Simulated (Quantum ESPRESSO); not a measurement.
**ZrS2 (P-3m1): the Zr L₃ absorption edge**

Aim: the near-edge shape at the Zr L₃ edge of ZrS2 (P-3m1), and what the core hole does to it.

Method: X-ray absorption near-edge structure, plane-wave PAW PBE, one-electron final states by a Lanczos continued fraction, in Quantum ESPRESSO 7.5.

## 1. The structure

The structure is trigonal, space group P-3m1 (No. 164). Conventional cell: a = 3.630 Å, b = 3.630 Å, c = 5.850 Å, α = 90.00°, β = 90.00°, γ = 120.00°. Zr has 6 S at 2.55 Å nearest. Nearest to S lie 3 Zr at 2.55 Å. Farther neighbours and most contacts between anions are not listed.

## 2. Ground state of the crystal

A plain self-consistent run shows whether there is a gap, which decides the set-up of the core-hole run.

The PAW data sets are made with ld1.x, with reconstruction data.

Contents of scf.in:

```
&control
   calculation='scf', prefix='x', pseudo_dir='../pp', outdir='tmp', tprnfor=.true.
/
&system
   ibrav=0, nat=3, ntyp=2, nbnd=16
   ecutwfc=47, ecutrho=350
   occupations='smearing', smearing='mv', degauss=0.015
/
&electrons
   conv_thr=3.0e-08, electron_maxstep=120
   mixing_beta=0.5
/
ATOMIC_SPECIES
Zr3 1.0 Zr.pbe-spn-kjpaw.UPF
S 1.0 S.pbe-nl-kjpaw.UPF
CELL_PARAMETERS angstrom
  3.62999904 0.00000000 0.00000000
  -1.81499952 3.14367138 0.00000000
  0.00000000 0.00000000 5.85000000
ATOMIC_POSITIONS crystal
Zr3  0.00000000 0.00000000 0.00000000
S    0.66666667 0.33333333 0.75080000
S    0.33333333 0.66666667 0.24920000
K_POINTS automatic
8 8 5 0 0 0
```

Run with:

```sh
$ OMP_NUM_THREADS=1 mpirun --oversubscribe --bind-to none -np 4 pw.x -nk 4 -in scf.in > scf.out
```

What it wrote:

```text
     [... banner and references ...]
using ibrav=0 with symmetry is DISCOURAGED, use correct ibrav instead

     G-vector sticks info
     --------------------

     Using Slab Decomposition

     bravais-lattice index     =            0
     lattice parameter (alat)  =       6.8597  a.u.
     unit-cell volume          =     450.5014 (a.u.)^3
     number of atoms/cell      =            3
     number of atomic types    =            2
     number of electrons       =        24.00
     number of Kohn-Sham states=           16
     kinetic-energy cutoff     =      47.0000  Ry
     charge density cutoff     =     350.0000  Ry
     scf convergence threshold =      3.0E-08
     mixing beta               =       0.5000
     number of iterations used =            8  plain     mixing
     Exchange-correlation= SLA  PW   PBX  PBC
                           (   1   4   3   4   0   0   0)

     celldm(1)=   6.859704  celldm(2)=   0.000000  celldm(3)=   0.000000
     celldm(4)=   0.000000  celldm(5)=   0.000000  celldm(6)=   0.000000

     crystal axes: (cart. coord. in units of alat)
               a(1) = (   1.000000   0.000000   0.000000 )
               a(2) = (  -0.500000   0.866025   0.000000 )
               a(3) = (   0.000000   0.000000   1.611571 )

     reciprocal axes: (cart. coord. in units 2 pi/alat)
               b(1) = (  1.000000  0.577350 -0.000000 )
               b(2) = (  0.000000  1.154701  0.000000 )
               b(3) = (  0.000000 -0.000000  0.620513 )

     PseudoPot. #1 for Zr:     Pseudo is Projector augmented-wave + core cor, Zval = 12.0

     ../pp/S.pbe-nl-kjpaw.UPF
     Pseudo is Projector augmented-wave + core cor, Zval =  6.0
     Shape of augmentation charge: PSQ
     Using radial grid of 1151 points,  4 beta functions with:
                l(1) =   0
                l(2) =   0
                l(3) =   1
                l(4) =   1
     Q(r) pseudized with 0 coefficients

     atomic species   valence    mass     pseudopotential
     Zr3              12.00     1.00000     Zr( 1.00)
     S                 6.00     1.00000     S ( 1.00)

     12 Sym. Ops., with inversion, found

   Cartesian axes

     site n.     atom                  positions (alat units)
         1        Zr3    tau(   1) = (   0.0000000   0.0000000   0.0000000  )
         2        S      tau(   2) = (   0.5000000   0.2886751   1.2099673  )
         3        S      tau(   3) = (  -0.0000000   0.5773503   0.4016034  )

     number of k points=    40  Marzari-Vanderbilt smearing, width (Ry)=  0.0150
                       cart. coord. in units 2pi/alat
        k(    1) = (   0.0000000   0.0000000   0.0000000), wk =   0.0062500
        k(    2) = (   0.0000000   0.0000000   0.1241025), wk =   0.0125000
        k(    3) = (   0.0000000   0.0000000   0.2482051), wk =   0.0125000
        k(    4) = (   0.0000000   0.1443376   0.0000000), wk =   0.0375000
        k(    5) = (   0.0000000   0.1443376   0.1241025), wk =   0.0375000
[...]
k(   38) = (  -0.1250000   0.3608439  -0.2482051), wk =   0.0750000
        k(   39) = (  -0.1250000   0.5051815  -0.1241025), wk =   0.0750000
        k(   40) = (  -0.1250000   0.5051815  -0.2482051), wk =   0.0750000

     Dense  grid:    49883 G-vectors     FFT dimensions: (  45,  45,  72)

     Smooth grid:    19663 G-vectors     FFT dimensions: (  30,  30,  50)

     Initial potential from superposition of free atoms

     starting charge      23.9978, renormalised to      24.0000
     Starting wfcs are   21 randomized atomic wfcs
     Checking if some PAW data can be deallocated...

     per-process dynamical memory:    41.5 Mb

     Self-consistent Calculation

     iteration #  1     ecut=    47.00 Ry     beta= 0.50
     Davidson diagonalization with overlap
     ethr =  1.00E-02,  avg # of iterations =  2.8

     Threshold (ethr) on eigenvalues was too large:
     Diagonalizing with lowered threshold

[...]
total energy              =    -440.13552756 Ry
     estimated scf accuracy    <       0.00000433 Ry

     iteration #  7     ecut=    47.00 Ry     beta= 0.50
     Davidson diagonalization with overlap
     ethr =  1.80E-08,  avg # of iterations =  5.0

     WARNING: integrated charge=    24.00043058, expected=    24.00000000

     total energy              =    -440.13551545 Ry
     estimated scf accuracy    <       0.00000117 Ry

     iteration #  8     ecut=    47.00 Ry     beta= 0.50
     Davidson diagonalization with overlap
     ethr =  4.87E-09,  avg # of iterations =  2.0

     WARNING: integrated charge=    24.00043062, expected=    24.00000000

     total energy              =    -440.13551912 Ry
     estimated scf accuracy    <       0.00000056 Ry

     iteration #  9     ecut=    47.00 Ry     beta= 0.50
     Davidson diagonalization with overlap
     ethr =  2.31E-09,  avg # of iterations =  2.0

     End of self-consistent calculation

          k = 0.0000 0.0000 0.0000 (  2479 PWs)   bands (ev):

   -41.5554 -19.6365 -19.4709 -19.4709  -5.4212  -3.8808   2.8234   4.5870
     4.5870   7.3164   7.3164   7.4152   8.9695   8.9695   9.6721  12.2826

          k = 0.0000 0.0000 0.1241 (  2454 PWs)   bands (ev):

   -41.5553 -19.6368 -19.4709 -19.4709  -5.3393  -4.0164   3.1219   4.6021
     4.6021   6.7854   7.2617   7.2617   8.9561   8.9561   9.8904  12.4218

          k = 0.0000 0.0000 0.2482 (  2454 PWs)   bands (ev):

   -41.5553 -19.6372 -19.4709 -19.4709  -5.1627  -4.2755   3.8081   4.6273
[...]
k = 0.0000 0.1443 0.0000 (  2453 PWs)   bands (ev):

[...]
k = 0.0000 0.1443 0.1241 (  2460 PWs)   bands (ev):

[...]
k = 0.0000-0.5774 0.0000 (  2452 PWs)   bands (ev):

[...]
k = 0.0000-0.5774 0.1241 (  2436 PWs)   bands (ev):

[...]
k = 0.0000-0.5774 0.2482 (  2436 PWs)   bands (ev):

[...]
k = 0.2500 0.5774 0.0000 (  2456 PWs)   bands (ev):

[...]
k = 0.2500 0.5774 0.1241 (  2438 PWs)   bands (ev):

[...]
k = 0.2500 0.5774 0.2482 (  2433 PWs)   bands (ev):

[...]
k = 0.0000 0.1443-0.1241 (  2460 PWs)   bands (ev):

[...]
k = 0.0000 0.1443-0.2482 (  2468 PWs)   bands (ev):

[...]
k = 0.0000 0.2887-0.1241 (  2465 PWs)   bands (ev):

[...]
k = 0.0000 0.2887-0.2482 (  2464 PWs)   bands (ev):

[...]
k = 0.0000 0.4330-0.1241 (  2452 PWs)   bands (ev):

[...]
k = 0.0000 0.4330-0.2482 (  2459 PWs)   bands (ev):

[...]
k =-0.1250 0.3608-0.1241 (  2453 PWs)   bands (ev):

[...]
k =-0.1250 0.3608-0.2482 (  2458 PWs)   bands (ev):

[...]
k =-0.1250 0.5052-0.1241 (  2441 PWs)   bands (ev):

[...]
4.9279   5.0495   5.5520   5.8513   8.9639  10.4885  10.9597  12.5318

          k =-0.1250 0.5052-0.2482 (  2443 PWs)   bands (ev):

   -41.5332 -19.7391 -19.5709 -19.5583  -4.3561  -3.9148   3.0981   3.9838
     4.8295   5.1431   5.7789   6.2316   8.8006  10.4918  10.9456  12.4028

     the Fermi energy is     7.9535 ev

     WARNING: integrated charge=    24.00042947, expected=    24.00000000

!    total energy              =    -440.13551678 Ry
     total all-electron energy =     -8794.726732 Ry
     estimated scf accuracy    <       0.00000001 Ry
     smearing contrib. (-TS)   =       0.00000523 Ry
     internal energy E=F+TS    =    -440.13552201 Ry

     The total energy is F=E-TS. E is the sum of the following terms:
     one-electron contribution =     -43.99236484 Ry
     hartree contribution      =      32.24805493 Ry
     xc contribution           =     -28.22280553 Ry
     ewald contribution        =     -97.87907074 Ry
     one-center paw contrib.   =    -302.28933584 Ry

     convergence has been achieved in   9 iterations

     Forces acting on atoms (cartesian axes, Ry/au):

     atom    1 type  1   force =    -0.00000000    0.00000000    0.00000000
     atom    2 type  2   force =    -0.00000000   -0.00000000   -0.00444885
     atom    3 type  2   force =    -0.00000000   -0.00000000    0.00444885

     Total force =     0.006292     Total SCF correction =     0.000211

     XML data file, charge density, pseudopotentials, collected wavefunctions

=------------------------------------------------------------------------------=
   JOB DONE.
=------------------------------------------------------------------------------=
```

The job ended after 7.5 s (4 MPI ranks of Arm Neoverse V2, shared host; peak memory 0.12 GiB; 30 s of CPU time).

Absorbing atoms carry a label of their own (element plus a letter or digit), as the spectrum program needs them as separate species.

The mesh shows a gap of 0.84 eV, so the hole is first treated in a charged cell, without the excited electron.

## 3. Spectrum without a core hole, Zr atom 1

Without a hole the spectrum is the empty density of states of the right symmetry on the absorber, weighted by matrix elements. It needs only the small cell and serves as the baseline.

The absorber has 6 S at 2.55 Å (octahedral, site symmetry -3m).

Contents of xspectra.in:

```
&input_xspectra
   calculation='xanes_dipole', edge='L3'
   prefix='x', outdir='tmp', xiabs=1, xe0=7.8345
   xonly_plot=.false., x_save_file='xanes.sav'
   xniter=3000, xcheck_conv=20, xerror=0.005
   xcoordcrys=.false., xepsilon(1)=1, xepsilon(2)=0, xepsilon(3)=0
/
&plot
   xnepoint=413, xemin=-10, xemax=45, terminator=.true., cut_occ_states=.true.
   xgamma=0.4
/
&pseudos
   filecore='../Zr.wfc'
/
&cut_occ
   cut_desmooth=0.1, cut_stepl=0.05, cut_stepu=0.05, cut_ierror=1e-5
/
6 6 3 0 0 0
```

Run with:

```sh
$ OMP_NUM_THREADS=1 mpirun --oversubscribe --bind-to none -np 4 xspectra.x -nk 4 -in xspectra.in > xspectra.out
```

What it wrote:

```text
     [... banner and references ...]
Reading input_file

     calculation: xanes_dipole

     xepsilon  [cartesian coordinates]:   1.000000   0.000000   0.000000

     xonly_plot: FALSE
        => complete calculation: Lanczos + spectrum plot

     filecore (core-wavefunction file): ../Zr.wfc

     main plot parameters:
        cut_occ_states: TRUE
        gamma_mode:  constant
        -> using xgamma [eV]:  0.40
        xemin [eV]: -10.00
        xemax [eV]:  45.00
        xnepoint:  413
        xe0 [eV]:   7.834500 (energy zero read in input file)

[...]
Results of STEP 1 successfully written in x_save_file
     x_save_file name:
     ->  xanes.sav
     x_save_file version:  2

     ... End STEP 1 ...

     ... Begin STEP 2 ...

     The spectrum is calculated using the following parameters:
        xe0 [eV]:    7.8345
        the occupied states are elimintate from the spectrum
        xemin [eV]: -10.00
        xemax [eV]:  45.00
        xnepoint:  413
        constant broadening parameter [eV]:    0.400
        Core level energy [eV]:  -2223.
         (from electron binding energy of neutral atoms in X-ray data booklet)

     Cross-section successfully written in xanes.dat

     ... End STEP 2 ...

                                END JOB XSpectra
```

The job ended after 63 s (4 MPI ranks; peak memory 0.1 GiB; 4.2 min of CPU time).

The core hole lives too briefly for so narrow a line (tabulated full width 1.6 eV). The run keeps xgamma small, and the tables are broadened afterwards: Lorentzian half width 0.79 eV up to 4 eV, rising linearly to 1.75 eV at 25 eV (not a setting of the program: the run's 0.4 eV curve was folded afterwards with a further Lorentzian).

The Zr L₃ spectrum, Zr atom 1, no core hole (energy from the lowest empty level; intensity scaled to a mean of 1 over the first 20 eV; folded afterwards to Lorentzian half width 0.79 eV up to 4 eV, rising linearly to 1.75 eV at 25 eV; the points at xe0, where the cut of filled states can leave a spike, are interpolated; polarised curves are means over the symmetry-equivalent atoms):

| E (eV) | isotropic | ε ⊥ c | ε ∥ c |
| --- | --- | --- | --- |
| -2.0 | 0.21 | 0.21 | 0.22 |
| -1.5 | 0.28 | 0.27 | 0.29 |
| -1.0 | 0.39 | 0.38 | 0.41 |
| -0.5 | 0.59 | 0.57 | 0.62 |
| 0.0 | 0.90 | 0.87 | 0.97 |
| 0.5 | 1.32 | 1.28 | 1.41 |
| 1.0 | 1.71 | 1.68 | 1.76 |
| 1.5 | 2.00 | 2.03 | 1.94 |
| 2.0 | 2.37 | 2.47 | 2.16 |
| 2.5 | 2.56 | 2.66 | 2.37 |
| 3.0 | 2.25 | 2.28 | 2.20 |
| 3.5 | 2.08 | 2.05 | 2.14 |
| 4.0 | 2.18 | 2.10 | 2.34 |
| 4.5 | 2.00 | 1.92 | 2.15 |
| 5.0 | 1.64 | 1.59 | 1.75 |
| 5.5 | 1.25 | 1.22 | 1.32 |
| 6.0 | 0.94 | 0.93 | 0.95 |
| 6.5 | 0.76 | 0.76 | 0.75 |
| 7.0 | 0.68 | 0.69 | 0.65 |
| 7.5 | 0.65 | 0.67 | 0.61 |
| 8.0 | 0.66 | 0.68 | 0.63 |
| 8.5 | 0.69 | 0.71 | 0.65 |
| 9.0 | 0.71 | 0.73 | 0.67 |
| 9.5 | 0.74 | 0.77 | 0.70 |
| 10.0 | 0.79 | 0.81 | 0.75 |
| 10.5 | 0.84 | 0.86 | 0.81 |
| 11.0 | 0.86 | 0.86 | 0.87 |
| 11.5 | 0.85 | 0.84 | 0.88 |
| 12.0 | 0.81 | 0.79 | 0.83 |
| 12.5 | 0.75 | 0.74 | 0.75 |
| 13.0 | 0.67 | 0.67 | 0.66 |
| 13.5 | 0.58 | 0.59 | 0.58 |
| 14.0 | 0.53 | 0.53 | 0.53 |
| 14.5 | 0.50 | 0.50 | 0.50 |
| 15.0 | 0.49 | 0.49 | 0.48 |
| 15.5 | 0.48 | 0.48 | 0.47 |
| 16.0 | 0.48 | 0.49 | 0.47 |
| 16.5 | 0.50 | 0.51 | 0.48 |
| 17.0 | 0.51 | 0.52 | 0.49 |
| 17.5 | 0.50 | 0.51 | 0.48 |
| 18.0 | 0.49 | 0.49 | 0.48 |
| 18.5 | 0.47 | 0.47 | 0.48 |
| 19.0 | 0.47 | 0.46 | 0.49 |
| 19.5 | 0.47 | 0.46 | 0.49 |
| 20.0 | 0.47 | 0.46 | 0.49 |
| 20.5 | 0.48 | 0.47 | 0.50 |
| 21.0 | 0.48 | 0.47 | 0.50 |
| 21.5 | 0.48 | 0.47 | 0.49 |
| 22.0 | 0.47 | 0.47 | 0.48 |
| 22.5 | 0.46 | 0.45 | 0.46 |
| 23.0 | 0.44 | 0.44 | 0.44 |
| 23.5 | 0.43 | 0.43 | 0.43 |
| 24.0 | 0.43 | 0.44 | 0.43 |
| 24.5 | 0.44 | 0.45 | 0.43 |
| 25.0 | 0.45 | 0.46 | 0.44 |
| 25.5 | 0.46 | 0.47 | 0.45 |
| 26.0 | 0.47 | 0.48 | 0.47 |
| 26.5 | 0.48 | 0.48 | 0.48 |
| 27.0 | 0.49 | 0.49 | 0.48 |
| 27.5 | 0.49 | 0.49 | 0.48 |
| 28.0 | 0.49 | 0.49 | 0.48 |
| 28.5 | 0.49 | 0.49 | 0.49 |
| 29.0 | 0.49 | 0.49 | 0.49 |
| 29.5 | 0.49 | 0.49 | 0.50 |
| 30.0 | 0.49 | 0.49 | 0.49 |
| 30.5 | 0.49 | 0.49 | 0.49 |
| 31.0 | 0.49 | 0.49 | 0.48 |
| 31.5 | 0.49 | 0.49 | 0.48 |
| 32.0 | 0.48 | 0.48 | 0.48 |

Main maxima below 30 eV (height): 2.4 eV (2.57), 4.0 eV (2.18) and 11.1 eV (0.87). At an L edge the dipole rule selects empty d (and weakly s) states on the absorber, and the strong line at the onset measures the empty part of its d band.

## 4. Supercell without a hole, the energy reference

The photon energy needs a difference of total energies, so the cell and mesh of the coming hole run are first run without a hole.

Contents of scf.in:

```
&control
   calculation='scf', prefix='x', pseudo_dir='../pp', outdir='tmp', tprnfor=.true.
/
&system
   ibrav=0, nat=9, ntyp=2, nbnd=40
   ecutwfc=47, ecutrho=350
   occupations='fixed'
/
&electrons
   conv_thr=9.0e-08, electron_maxstep=120
   mixing_beta=0.5
/
ATOMIC_SPECIES
Zr 1.0 Zr.pbe-spn-kjpaw.UPF
S 1.0 S.pbe-nl-kjpaw.UPF
CELL_PARAMETERS angstrom
  0.00000000 -6.28734277 0.00000000
  5.44499856 -3.14367138 0.00000000
  -1.81499952 3.14367138 5.85000000
ATOMIC_POSITIONS crystal
Zr   0.00000000 0.00000000 0.00000000
Zr   0.33333333 0.33333333 0.00000000
Zr   0.66666667 0.66666667 0.00000000
S    0.91693333 0.58360000 0.75080000
S    0.25026667 0.91693333 0.75080000
S    0.58360000 0.25026667 0.75080000
S    0.74973333 0.08306667 0.24920000
S    0.08306667 0.41640000 0.24920000
S    0.41640000 0.74973333 0.24920000
K_POINTS automatic
4 4 4 0 0 0
```

Run with:

```sh
$ OMP_NUM_THREADS=1 mpirun --oversubscribe --bind-to none -np 4 pw.x -nk 4 -in scf.in > scf.out
```

What it wrote:

```text
     [... banner and references ...]
[banner, memory and clock lines left out]
Found identity + (  0.3333  0.3333  0.0000) symmetry
     This is a supercell, fractional translations are disabled
     using ibrav=0 with symmetry is DISCOURAGED, use correct ibrav instead

     G-vector sticks info

     bravais-lattice index     =            0
     lattice parameter (alat)  =      11.8814  a.u.
     unit-cell volume          =    1351.5041 (a.u.)^3
     number of atoms/cell      =            9
[...]
Forces acting on atoms (cartesian axes, Ry/au):

     atom    1 type  1   force =     0.00000000    0.00000000    0.00000000
     atom    2 type  1   force =     0.00000000    0.00000000   -0.00000033
     atom    3 type  1   force =     0.00000000    0.00000000    0.00000033
[...]
atom    8 type  2   force =    -0.00000331    0.00000094    0.00473448
     atom    9 type  2   force =     0.00000247    0.00000239    0.00473448

     Total force =     0.011597     Total SCF correction =     0.000306

     XML data file, charge density, pseudopotentials, collected wavefunctions
[key lines of the parts left out:]
!    total energy              =   -1320.40766395 Ry
convergence has been achieved in   9 iterations
```

Run time: 33 s. Hardware: 4 MPI ranks; peak memory 0.27 GiB; 2.2 min of CPU time.

Reference energy: -358975.074 eV with the cores included.

(Continued in part 2 of 4.)

[Banner, clock and machine lines of the logs are left out without a mark of their own.]

[Logs are printed without paths, hosts, clocks, repeated set-up lines and the standing remarks that a program may print on its own settings, such as how far it seeks lower states.]

[Hosts, paths, dates, database ids (printed as entryN), source tags and the programs' standing remarks are cut or masked in the printed files.]

[Lists of maxima count a maximum above −3 eV only where it reaches 4 % of the highest in the window and stands out from its surroundings by 2 % of it (1.5 % where it reaches 55 %); shoulders and weaker maxima are passed over, and of the rest the first, up to two pre-edge ones and the few strongest are named.]
